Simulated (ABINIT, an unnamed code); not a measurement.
# Rhodium (Fm-3m): electron-phonon coupling, part 4 of 6

How strong is the electron-phonon coupling in Rhodium (Fm-3m)?

ABINIT 10.8.3; DFT PBE, scalar-relativistic, plane waves, PseudoDojo norm-conserving pseudopotentials.

So far. Step 7 (Interpolated phonon bands): All branches are real along the path. Step 8 (Density of states): At 300 K the heat capacity has reached 95 % of the Dulong-Petit value. The relaxed cell has a = 3.833 Å (conventional setting).

The database entry behind the starting cell differs from later determinations by our own check (an axis about 0.2 % short against later determinations), so it need not match the best structure at ambient conditions.

## Step 10: Coupling on the Fermi surface

The double-delta sum over the Fermi surface is done by tetrahedra, which need no width.

eph.abi reads:

```
# electron-phonon driver
optdriver 7
eph_task 1
getwfk_filepath "nscfo_WFK"
getddb_filepath "all_DDB"
getdvdb_filepath "all_DVDB"
ddb_ngqpt 6 6 6
eph_intmeth 2
eph_fsewin 0.15
symdynmat 0
dipdip 0
dipquad 0
quadquad 0
ph_ngqpt 18 18 18
ph_nqshift 1
ph_qshift 0.0 0.0 0.0
ph_intmeth 1
ph_smear 3.0 meV
ph_ndivsm 8
ph_nqpath 3
ph_qpath 
    0.0 0.0 0.0
    0.5 0.0 0.5
    0.625 0.25 0.625
prtphdos 0

# basis, mesh and filling
ecut 40.0
ngkpt 24 24 24
nshiftk 1
shiftk 0.0 0.0 0.0
istwfk *1
occopt 7
tsmear 0.01
nband 15
nstep 100
diemac 1000000.0
prtebands 0
prtgsr 0

# cell and atoms
acell 3*1.0 Angstrom
rprim 
    0.0 1.916672051 1.916672051
    1.916672051 0.0 1.916672051
    1.916672051 1.916672051 0.0
ntypat 1
znucl 45
natom 1
typat 1
xred 
    0.0 0.0 0.0
pp_dirpath "./pseudo"
pseudos "Rh.upf"
```

Run with:

```console
mrgdv merge all_DVDB dfpt_gammao_POT1 dfpt_qo_DS10_POT1 dfpt_qo_DS10_POT2 dfpt_qo_DS10_POT3 dfpt_qo_DS11_POT1 dfpt_qo_DS11_POT3 dfpt_qo_DS12_POT1 dfpt_qo_DS13_POT1 dfpt_qo_DS13_POT2 dfpt_qo_DS14_POT1 dfpt_qo_DS14_POT2 dfpt_qo_DS14_POT3 dfpt_qo_DS15_POT1 dfpt_qo_DS15_POT2 dfpt_qo_DS1_POT1 dfpt_qo_DS1_POT2 dfpt_qo_DS2_POT1 dfpt_qo_DS2_POT2 dfpt_qo_DS3_POT1 dfpt_qo_DS3_POT2 dfpt_qo_DS4_POT1 dfpt_qo_DS5_POT1 dfpt_qo_DS5_POT2 dfpt_qo_DS5_POT3 dfpt_qo_DS6_POT1 dfpt_qo_DS6_POT2 dfpt_qo_DS6_POT3 dfpt_qo_DS7_POT1 dfpt_qo_DS7_POT2 dfpt_qo_DS7_POT3 dfpt_qo_DS8_POT1 dfpt_qo_DS8_POT3 dfpt_qo_DS9_POT1
OMP_NUM_THREADS=1 mpirun -n 16 abinit eph.abi > eph.log
```

eph.abo, the main output file:

```text
[banners, grids, parts of the stress and lines that vanish by symmetry left out]
- input  file    -> eph.abi
- output file    -> eph.abo
- root for input  files -> ephi
- root for output files -> epho

 Symmetries : space group Fm -3 m (#225); Bravais cF (face-center cubic)
================================================================================
 Values of the parameters that define the memory need of the present run
     intxc =       0    ionmov =       0      iscf =       7    lmnmax =       6
     lnmax =       6     mgfft =      30  mpssoang =       3    mqgrid =    3001
     natom =       1  nloc_mem =       1    nspden =       1   nspinor =       1
    nsppol =       1      nsym =      48    n1xccc =    2501    ntypat =       1
    occopt =       7   xclevel =       2
-    mband =          15        mffmem =           1         mkmem =          26
       mpw =        1174          nfft =       27000          nkpt =         413
================================================================================
================================================================================

--------------------------------------------------------------------------------
------------- Echo of variables that govern the present computation ------------
--------------------------------------------------------------------------------
-
- outvars: echo of selected default values
-   iomode0 =  0 , fftalg0 =312 , wfoptalg0 =  0
-
- outvars: echo of global parameters not present in the input file
-  max_nthreads =    1
-
 -outvars: echo values of preprocessed input variables --------
            acell      1.8897261259E+00  1.8897261259E+00  1.8897261259E+00 Bohr
              amu      1.02905500E+02
        ddb_ngqpt        6    6    6
           dipdip           0
          dipquad           0
             ecut      4.00000000E+01 Hartree
       eph_fsewin      1.50000000E-01 Hartree
-          fftalg         312
           istwfk        1    0    0    0    0    0    0    0    0    0
                         0    0    1    0    0    0    0    0    0    0
                         0    0    0    0    0    0    0    0    0    0
                         0    0    0    0    0    0    0    0    0    0
                         0    0    0    0    0    0    0    0    0    0
                       outvar_i_n : Printing only first  50 k-points.
              ixc     -101130
              kpt      0.00000000E+00  0.00000000E+00  0.00000000E+00
                       4.16666667E-02  0.00000000E+00  0.00000000E+00
                       8.33333333E-02  0.00000000E+00  0.00000000E+00
                       1.25000000E-01  0.00000000E+00  0.00000000E+00
                       [...]
                       outvar_i_n : Printing only first  50 k-points.
         kptrlatt       24    0    0      0   24    0      0    0   24
          kptrlen      1.22934256E+02
P           mkmem          26
            natom           1
            nband          15
            ngfft          30      30      30
             nkpt         413
            nstep         100
             nsym          48
           ntypat           1
              occ      2.000000  2.000000  2.000000  2.000000  2.000000  2.000000
                       2.000000  2.000000  1.000000  0.000000  0.000000  0.000000
                       0.000000  0.000000  0.000000
                       2.000000  2.000000  2.000000  2.000000  2.000000  2.000000
                       [...]
                       prtocc : prtvol=0, do not print more k-points.
           occopt           7
        optdriver           7
       ph_intmeth        1
        ph_ndivsm           8
         ph_ngqpt       18   18   18
        ph_nqpath           3
         ph_smear      1.10247967E-04 Hartree
        prtebands           0
           prtgsr           0
         prtphdos           0
         quadquad           0
            rprim      0.0000000000E+00  1.9166720510E+00  1.9166720510E+00
                       1.9166720510E+00  0.0000000000E+00  1.9166720510E+00
                       1.9166720510E+00  1.9166720510E+00  0.0000000000E+00
          spgroup         225
        symdynmat        0
           symrel      1  0  0   0  1  0   0  0  1      -1  0  0   0 -1  0   0  0 -1
                       0 -1  1   0 -1  0   1 -1  0       0  1 -1   0  1  0  -1  1  0
                      -1  0  0  -1  0  1  -1  1  0       1  0  0   1  0 -1   1 -1  0
                       0  1 -1   1  0 -1   0  0 -1       0 -1  1  -1  0  1   0  0  1
                       [...]
            typat      1
              wtk        0.00007    0.00058    0.00058    0.00058    0.00058    0.00058
                         0.00058    0.00058    0.00058    0.00058    0.00058    0.00058
                         0.00029    0.00043    0.00174    0.00174    0.00174    0.00174
                         0.00174    0.00174    0.00174    0.00174    0.00174    0.00174
                       [...]
                       outvars : Printing only first  50 k-points.
            znucl       45.00000

================================================================================

 chkinp: Checking input parameters for consistency.

================================================================================
== DATASET  1 ==================================================================
-   mpi_nproc: 16, omp_nthreads: 1 (-1 if OMP is not activated)

--- !DatasetInfo
iteration_state: {dtset: 1, }
dimensions: {natom: 1, nkpt: 413, mband: 15, nsppol: 1, nspinor: 1, nspden: 1, mpw: 1174, }
cutoff_energies: {ecut:  40.0, pawecutdg:  -1.0, }
electrons: {nelect:   1.70000000E+01, charge:   0.00000000E+00, occopt:   7.00000000E+00, tsmear:   1.00000000E-02, }
meta: {optdriver: 7, eph_task: 1, }
...

 mkfilename: getwfk from: nscfo_WFK

 mkfilename: getddb from: all_DDB

 mkfilename: getdvdb from: all_DVDB

- Reading GS states from WFK file: nscfo_WFK
- Reading DDB from file: all_DDB
- Reading DVDB from file: all_DVDB

  ==== Info on the Cryst% object ====
 Real(R)+Recip(G) space primitive vectors, cartesian coordinates (Bohr,Bohr^-1):
 R(1)=  0.0000000  3.6219852  3.6219852  G(1)= -0.1380458  0.1380458  0.1380458
 R(2)=  3.6219852  0.0000000  3.6219852  G(2)=  0.1380458 -0.1380458  0.1380458
 R(3)=  3.6219852  3.6219852  0.0000000  G(3)=  0.1380458  0.1380458 -0.1380458
 Unit cell volume ucvol=  9.5032035E+01 bohr^3
 Angles (23,13,12)=  6.00000000E+01  6.00000000E+01  6.00000000E+01 degrees
 Time-reversal symmetry is present
 Reduced atomic positions [iatom, xred, symbol]:
    1)    0.0000000  0.0000000  0.0000000  Rh

 DDB file with 16 blocks has been read.
- Cannot find dielectric tensor and Born effective charges in DDB file: all_DDB
 Values initialized with zeros.
- Cannot find quadrupole tensor in DDB file: all_DDB
 Values initialized with zeros.
       Homogeneous q point set in the B.Z.
 Grid q points  :      216
 greater than 80, so only write 20 of them
  1)   0.00000000E+00  0.00000000E+00  0.00000000E+00
  2)   1.66666667E-01  0.00000000E+00  0.00000000E+00
  3)   3.33333333E-01  0.00000000E+00  0.00000000E+00
  4)   5.00000000E-01  0.00000000E+00  0.00000000E+00
  5)  -3.33333333E-01  0.00000000E+00  0.00000000E+00
  6)  -1.66666667E-01  0.00000000E+00  0.00000000E+00
  7)   0.00000000E+00  1.66666667E-01  0.00000000E+00
  8)   1.66666667E-01  1.66666667E-01  0.00000000E+00
  9)   3.33333333E-01  1.66666667E-01  0.00000000E+00
 10)   5.00000000E-01  1.66666667E-01  0.00000000E+00
 11)  -3.33333333E-01  1.66666667E-01  0.00000000E+00
 12)  -1.66666667E-01  1.66666667E-01  0.00000000E+00
 13)   0.00000000E+00  3.33333333E-01  0.00000000E+00
 14)   1.66666667E-01  3.33333333E-01  0.00000000E+00
 15)   3.33333333E-01  3.33333333E-01  0.00000000E+00
 16)   5.00000000E-01  3.33333333E-01  0.00000000E+00
 17)  -3.33333333E-01  3.33333333E-01  0.00000000E+00
 18)  -1.66666667E-01  3.33333333E-01  0.00000000E+00
 19)   0.00000000E+00  5.00000000E-01  0.00000000E+00
 20)   1.66666667E-01  5.00000000E-01  0.00000000E+00

 The interatomic forces have been obtained

--- Pseudopotential description ------------------------------------------------
- pspini: atom type   1  psp file is ./pseudo/Rh.upf

   3.63592509E+02                                ecore*ucvol(ha*bohr**3)
--------------------------------------------------------------------------------

 Linear tetrahedron method.
 Mesh step:  10.0 (meV) with npts: 11889
 From emin: -69.3 to emax:  49.6 (eV)
 Number of k-points in the IBZ: 413
 Fermi level:   1.58386156E+01 (eV)
 Total electron DOS at Fermi level in states/eV:   1.34764574E+00
 Total number of electrons at eF:   17.0

- Writing electron DOS to file: epho_EDOS

 ==== Fermi surface info ====
 FS integration done with tetrahedron method
 Total number of k-points in the full mesh: 13824
 For spin: 1
    Number of BZ k-points close to the Fermi surface: 13824 [100.0 %]
    Maximum number of bands crossing the Fermi level: 5
    min band: 6
    Max band: 10

 q-point =    0.000000E+00    0.000000E+00    0.000000E+00
 Mode number    Frequency (Ha)  Linewidth (Ha)  Lambda(q,n)
    1        0.000000E+00    0.000000E+00    0.000000E+00
    2        0.000000E+00    0.000000E+00    0.000000E+00
    3        0.000000E+00    0.000000E+00    0.000000E+00

 q-point =    1.666667E-01    0.000000E+00    0.000000E+00
 Mode number    Frequency (Ha)  Linewidth (Ha)  Lambda(q,n)
    1        3.399549E-04    7.593324E-07    5.703128E-02
    2        3.399549E-04    7.628682E-07    5.729685E-02
    3        6.614940E-04    1.766167E-06    3.503513E-02

 q-point =    3.333333E-01    0.000000E+00    0.000000E+00
 Mode number    Frequency (Ha)  Linewidth (Ha)  Lambda(q,n)
    1        5.172347E-04    6.043267E-06    1.960741E-01
    2        5.172347E-04    6.141037E-06    1.992463E-01
    3        9.932346E-04    1.361774E-05    1.198188E-01

 q-point =    5.000000E-01    0.000000E+00    0.000000E+00
 Mode number    Frequency (Ha)  Linewidth (Ha)  Lambda(q,n)
    1        6.086958E-04    6.281700E-06    1.471635E-01
    2        6.086958E-04    6.282405E-06    1.471800E-01
    3        1.061106E-03    8.358781E-06    6.443911E-02

 q-point =    1.666667E-01    1.666667E-01    0.000000E+00
 Mode number    Frequency (Ha)  Linewidth (Ha)  Lambda(q,n)
    1        4.498978E-04    1.306675E-06    5.603554E-02
    2        4.498978E-04    1.306853E-06    5.604318E-02
[...]
q-point =    3.333333E-01    1.666667E-01    0.000000E+00
 Mode number    Frequency (Ha)  Linewidth (Ha)  Lambda(q,n)
[...]
q-point =    5.000000E-01    1.666667E-01    0.000000E+00
 Mode number    Frequency (Ha)  Linewidth (Ha)  Lambda(q,n)
[...]
q-point =   -3.333333E-01    1.666667E-01    0.000000E+00
 Mode number    Frequency (Ha)  Linewidth (Ha)  Lambda(q,n)
[...]
q-point =   -1.666667E-01    1.666667E-01    0.000000E+00
 Mode number    Frequency (Ha)  Linewidth (Ha)  Lambda(q,n)
[...]
q-point =    3.333333E-01    3.333333E-01    0.000000E+00
 Mode number    Frequency (Ha)  Linewidth (Ha)  Lambda(q,n)
[...]
q-point =    5.000000E-01    3.333333E-01    0.000000E+00
 Mode number    Frequency (Ha)  Linewidth (Ha)  Lambda(q,n)
[...]
q-point =   -3.333333E-01    3.333333E-01    0.000000E+00
 Mode number    Frequency (Ha)  Linewidth (Ha)  Lambda(q,n)
[...]
q-point =    5.000000E-01    5.000000E-01    0.000000E+00
 Mode number    Frequency (Ha)  Linewidth (Ha)  Lambda(q,n)
[...]
q-point =    5.000000E-01    3.333333E-01    1.666667E-01
 Mode number    Frequency (Ha)  Linewidth (Ha)  Lambda(q,n)
[...]
3        9.637029E-04    9.663462E-06    9.031713E-02

 q-point =   -3.333333E-01    3.333333E-01    1.666667E-01
 Mode number    Frequency (Ha)  Linewidth (Ha)  Lambda(q,n)
    1        7.687898E-04    1.144151E-05    1.680320E-01
    2        7.931773E-04    1.829958E-05    2.524785E-01
    3        9.194093E-04    1.572757E-05    1.614982E-01

 q-point =   -3.333333E-01    5.000000E-01    1.666667E-01
 Mode number    Frequency (Ha)  Linewidth (Ha)  Lambda(q,n)
    1        7.898150E-04    1.596125E-05    2.220956E-01
    2        8.615368E-04    1.036268E-05    1.211848E-01
    3        9.266566E-04    1.365404E-05    1.380217E-01

 lambda=   0.3963

== END DATASET(S) ==============================================================
================================================================================

 -outvars: echo values of variables after computation
            acell      1.8897261259E+00  1.8897261259E+00  1.8897261259E+00 Bohr
           etotal      0.0000000000E+00
            fcart      0.0000000000E+00  0.0000000000E+00  0.0000000000E+00
           strten      0.0000000000E+00  0.0000000000E+00  0.0000000000E+00
================================================================================
```

Numbers from this step:

```yaml
electron_phonon_coupling_constant: 0.3963
density_of_states_at_the_fermi_level: 1.348 states/eV/cell
logarithmic_mean_frequency_weighted_by_the_coupling: 241.6 K
```

Couplings of single modes at the solved wavevectors; frequencies and widths converted from Hartree. Mode couplings, the first 40 of 45 rows:

| q (fractions) | mode | frequency (cm⁻¹) | lambda | linewidth (GHz) |
| --- | --- | --- | --- | --- |
| 0.1667 0 0 | 1 | 74.6 | 0.057 | 5 |
| 0.1667 0 0 | 2 | 74.6 | 0.0573 | 5.02 |
| 0.1667 0 0 | 3 | 145.2 | 0.035 | 11.62 |
| 0.3333 0 0 | 1 | 113.5 | 0.1961 | 39.76 |
| 0.3333 0 0 | 2 | 113.5 | 0.1992 | 40.41 |
| 0.3333 0 0 | 3 | 218 | 0.1198 | 89.6 |
| 0.5 0 0 | 1 | 133.6 | 0.1472 | 41.33 |
| 0.5 0 0 | 2 | 133.6 | 0.1472 | 41.34 |
| 0.5 0 0 | 3 | 232.9 | 0.0644 | 55 |
| 0.1667 0.1667 0 | 1 | 98.7 | 0.056 | 8.6 |
| 0.1667 0.1667 0 | 2 | 98.7 | 0.056 | 8.6 |
| 0.1667 0.1667 0 | 3 | 153.4 | 0.0185 | 6.86 |
| 0.3333 0.1667 0 | 1 | 131.8 | 0.0964 | 26.36 |
| 0.3333 0.1667 0 | 2 | 148.6 | 0.0377 | 13.08 |
| 0.3333 0.1667 0 | 3 | 204 | 0.0737 | 48.23 |
| 0.5 0.1667 0 | 1 | 148.7 | 0.1154 | 40.17 |
| 0.5 0.1667 0 | 2 | 155.8 | 0.2405 | 91.91 |
| 0.5 0.1667 0 | 3 | 222.4 | 0.1086 | 84.57 |
| -0.3333 0.1667 0 | 1 | 131.5 | 0.153 | 41.62 |
| -0.3333 0.1667 0 | 2 | 159.1 | 0.1416 | 56.39 |
| -0.3333 0.1667 0 | 3 | 217.8 | 0.1074 | 80.12 |
| -0.1667 0.1667 0 | 1 | 113.9 | 0.0318 | 6.49 |
| -0.1667 0.1667 0 | 2 | 138.5 | 0.0426 | 12.88 |
| -0.1667 0.1667 0 | 3 | 188.3 | 0.0652 | 36.36 |
| 0.3333 0.3333 0 | 1 | 154.4 | 0.1263 | 47.38 |
| 0.3333 0.3333 0 | 2 | 154.4 | 0.1227 | 46.03 |
| 0.3333 0.3333 0 | 3 | 217.7 | 0.1003 | 74.85 |
| 0.5 0.3333 0 | 1 | 162.4 | 0.1648 | 68.4 |
| 0.5 0.3333 0 | 2 | 180.3 | 0.1597 | 81.69 |
| 0.5 0.3333 0 | 3 | 215.1 | 0.1111 | 80.93 |
| -0.3333 0.3333 0 | 1 | 143.3 | 0.3265 | 105.5 |
| -0.3333 0.3333 0 | 2 | 183.8 | 0.2593 | 137.9 |
| -0.3333 0.3333 0 | 3 | 186.7 | 0.2374 | 130.2 |
| 0.5 0.5 0 | 1 | 178.1 | 0.1004 | 50.14 |
| 0.5 0.5 0 | 2 | 178.1 | 0.1004 | 50.14 |
| 0.5 0.5 0 | 3 | 224 | 0.464 | 366.5 |
| 0.5 0.3333 0.1667 | 1 | 165.6 | 0.0583 | 25.19 |
| 0.5 0.3333 0.1667 | 2 | 169.8 | 0.1199 | 54.39 |
| 0.5 0.3333 0.1667 | 3 | 211.5 | 0.0903 | 63.58 |
| -0.3333 0.3333 0.1667 | 1 | 168.7 | 0.168 | 75.28 |

ω_log is not in the output file: it is worked out here from the mode couplings with the weights of the stars. The run also writes an interpolated α²F; it is smeared by 3 meV, which distorts soft spectra, and is not used here.

λ sums to 0.40 on the q mesh, where the acoustic modes at Γ count as zero; the strongest single coupling, 0.46, is that of mode 3 at q = (0.5 0.5 0) (the Gaussian sums give totals of 0.39 and 0.43), a spike that the Gaussian sums don't show.

[end of part 4 of 6]

[Host names and launcher messages were left out of these logs when they were recorded.]

[Logs are printed without paths, hosts, clocks, repeated set-up lines and the standing remarks that a program may print on its own settings, such as how far it seeks lower states.]

[Hosts, paths, dates, database ids (printed as entryN), source tags and the programs' standing remarks are cut or masked in the printed files.]
